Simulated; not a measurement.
## ZnO (zincite, P6_3mc): mode 4 E2 against carriers, fitted and tested on a withheld row

System: ZnO (zincite, P6_3mc), 2 O and 2 Zn in the cell. Cell as run: a = 3.187, b = 3.187, c = 5.152 Å, angles 90.0, 90.0, 120.0°, 4 atoms. From the study “ZnO (zincite, P6_3mc): zone-centre modes against carrier density”.

Method: DFT LDA, scalar-relativistic, plane waves, PAW; PAW set soft_1. Settings shared by all rows: cutoff 420 eV. At 2 and 10 × 10²⁰ cm⁻³ the coarser mesh moves the optical modes by up to 0.04 cm⁻¹, a measure of the error left by the mesh there. The response is adiabatic: the carriers follow the ions at once. Where they cannot, as for a zone-centre mode faster than their scattering, measured shifts differ, and line shapes are not given here. The background stands for dopants without their size, scattering or local bonds, and the cell is that of the neutral crystal, although carriers also change the volume at rest, which would shift the modes as well. In a polar crystal the carriers also screen the field of the longitudinal modes, often the largest effect; only modes without that field are treated here.

Electrons count positive and holes negative; without the LO-TO term; modes are tracked from the neutral crystal by their patterns, and those within 0.3 cm⁻¹ of each other stand once; the cell of the neutral crystal is kept and the atoms are relaxed where symmetry leaves them free; all runs use 26×26×15 k points and Fermi-Dirac smearing of 0.03 eV.

Computed values, one withheld:

| carriers (10²⁰ cm⁻³) | mode 4 E2 (cm⁻¹) |
| --- | --- |
| 0 | 90.02 |
| 1 | 89.90 |
| 2 | 89.77 |
| 4 | 89.48 |
| 6 | 89.22 |
| 10 | 88.68 |
| 15 | ? |

**Question.** What mode 4 E2 should the row at carriers = 15 10²⁰ cm⁻³ hold? Fit a suitable law to the other rows.

**Law.** No simple law fixes the shift; it is smooth in the density once the band edge is well sampled, so an empirical parabola is fitted to the doped rows. In symbols, ω = c0 + c1 x + c2 x², x in 10²⁰ cm⁻³, with mode 4 E2 in cm⁻¹.

**Fit.** Least squares on 5 rows gives c0 = 90.0424, c1 = -0.14026 and c2 = 4.0783e-4.

| carriers (10²⁰ cm⁻³) | computed | fit | computed − fit |
| --- | --- | --- | --- |
| 1 | 89.90 | 89.903 | -0.003 |
| 2 | 89.77 | 89.764 | 0.006 |
| 4 | 89.48 | 89.488 | -0.008 |
| 6 | 89.22 | 89.216 | 0.004 |
| 10 | 88.68 | 88.681 | -0.001 |

At x = 4 the slope c1 + 2 c2 x is -0.137 cm⁻¹ for each 10²⁰ cm⁻³.

**Prediction.** At carriers = 15 10²⁰ cm⁻³ the law predicts 88.030 cm⁻¹. The computed value is 88.01 cm⁻¹, 0.020 below the prediction (under 0.1 % of it). The row lies beyond the fitted rows, so this is an extrapolation. The miss is 4 times the rms residual of the fit, 0.005.

Measured cost of this study's runs, whether or not they are used above (LDA, ZnO, 4 atoms, cutoff 420 eV), all on 8 threads of Arm Neoverse V2, shared host:

| run | charge | k-mesh | runs | wall time |
| --- | --- | --- | --- | --- |
| cell relaxation | 0 | 9×9×6 | 2 | 1.6 to 5.5 s each |
| relaxation of atoms | -0.068002 to 0 | 26×26×15 | 7 | 12 to 22 s each |
| DFPT phonons | -0.068002 to 0 | 21×21×12 to 26×26×15 | 9 | 1.8 to 3.7 min each |

[Hosts, paths, dates, database ids (printed as entryN), source tags and the programs' standing remarks are cut or masked in the printed files.]
